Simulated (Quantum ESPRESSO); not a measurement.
System: MgS, space group F-43m.

It takes space group F-43m (No. 216, cubic). Conventional cell: a = 5.599 Å, b = 5.599 Å, c = 5.599 Å, α = 90.00°, β = 90.00°, γ = 90.00°. Mg has 4 S at 2.42 Å nearest. S has 4 Mg at 2.42 Å nearest. Farther neighbours and most contacts between anions are not listed.

```cif
data_structure
_symmetry_space_group_name_H-M 'P 1'
_symmetry_Int_Tables_number 1
_cell_length_a 3.9588
_cell_length_b 3.9588
_cell_length_c 3.9588
_cell_angle_alpha 60.000
_cell_angle_beta 60.000
_cell_angle_gamma 60.000
_cell_volume 43.87
loop_
_atom_site_label
_atom_site_type_symbol
_atom_site_fract_x
_atom_site_fract_y
_atom_site_fract_z
_atom_site_occupancy
Mg1 Mg 0.00000 0.00000 0.00000 1
S2 S 0.75000 0.75000 0.75000 1
```

Level of theory: DFT LDA, scalar-relativistic, plane waves, JTH PAW pseudopotentials, in Quantum ESPRESSO 7.5. Run with cutoff 60 Ry, 8×8×8 k-mesh, fixed occupations, acoustic sum rule “simple”.

Unit eigenvectors of the mass-weighted matrix after the sum rule; no LO-TO term.

Q: Predict the vibrational modes at Γ.

2 atoms give 6 modes, of which three are translations at zero and 3 are optical. In the optical mode the centre of mass rests, so Mg takes the share M(S)/(M(Mg) + M(S)) = 57 % of the kinetic energy. The highest mode in this list at Γ, 343.6 cm⁻¹, has its largest share on Mg (57 % of the kinetic energy).

The modes at Γ (shares of kinetic energy by element, %):

| mode | frequency (cm⁻¹) | symmetry | Mg % | S % |
| --- | --- | --- | --- | --- |
| 1 | 0.0 | acoustic | 43 | 57 |
| 2 | 0.0 | acoustic | 43 | 57 |
| 3 | 0.0 | acoustic | 43 | 57 |
| 4 | 343.6 | T2 | 57 | 43 |
| 5 | 343.6 | T2 | 57 | 43 |
| 6 | 343.6 | T2 | 57 | 43 |

Displacements in mode 5 (343.6 cm⁻¹), the largest set to 1:
```
Mg1  0.00  0.00  1.00
S2   0.00  0.00 -0.76
```

Measured cost of this study's runs, whether or not they are used above (LDA, MgS, 2 atoms, k-mesh 8×8×8, cutoff 60 Ry), on shared hosts:

| program | run | hardware | wall time |
| --- | --- | --- | --- |
| Quantum ESPRESSO's pw.x | SCF | 4 MPI ranks of AMD EPYC 9R14 (Zen 4) | 3.9 s |
| Quantum ESPRESSO's ph.x | phonons by linear response | 4 MPI ranks of AMD EPYC 9R14 (Zen 4) | 50 s |
| Quantum ESPRESSO's dynmat.x | zone-centre modes, IR and Raman | 1 thread of AMD EPYC 9R14 (Zen 4) | 0.63 s |

Each time is that of one step. Some steps read the files of earlier runs, which need not all be listed here.

[Host names and launcher messages were left out of these logs when they were recorded.]

[Logs are printed without paths, hosts, clocks, repeated set-up lines and the standing remarks that a program may print on its own settings, such as how far it seeks lower states.]

[Hosts, paths, dates, database ids (printed as entryN), source tags and the programs' standing remarks are cut or masked in the printed files.]
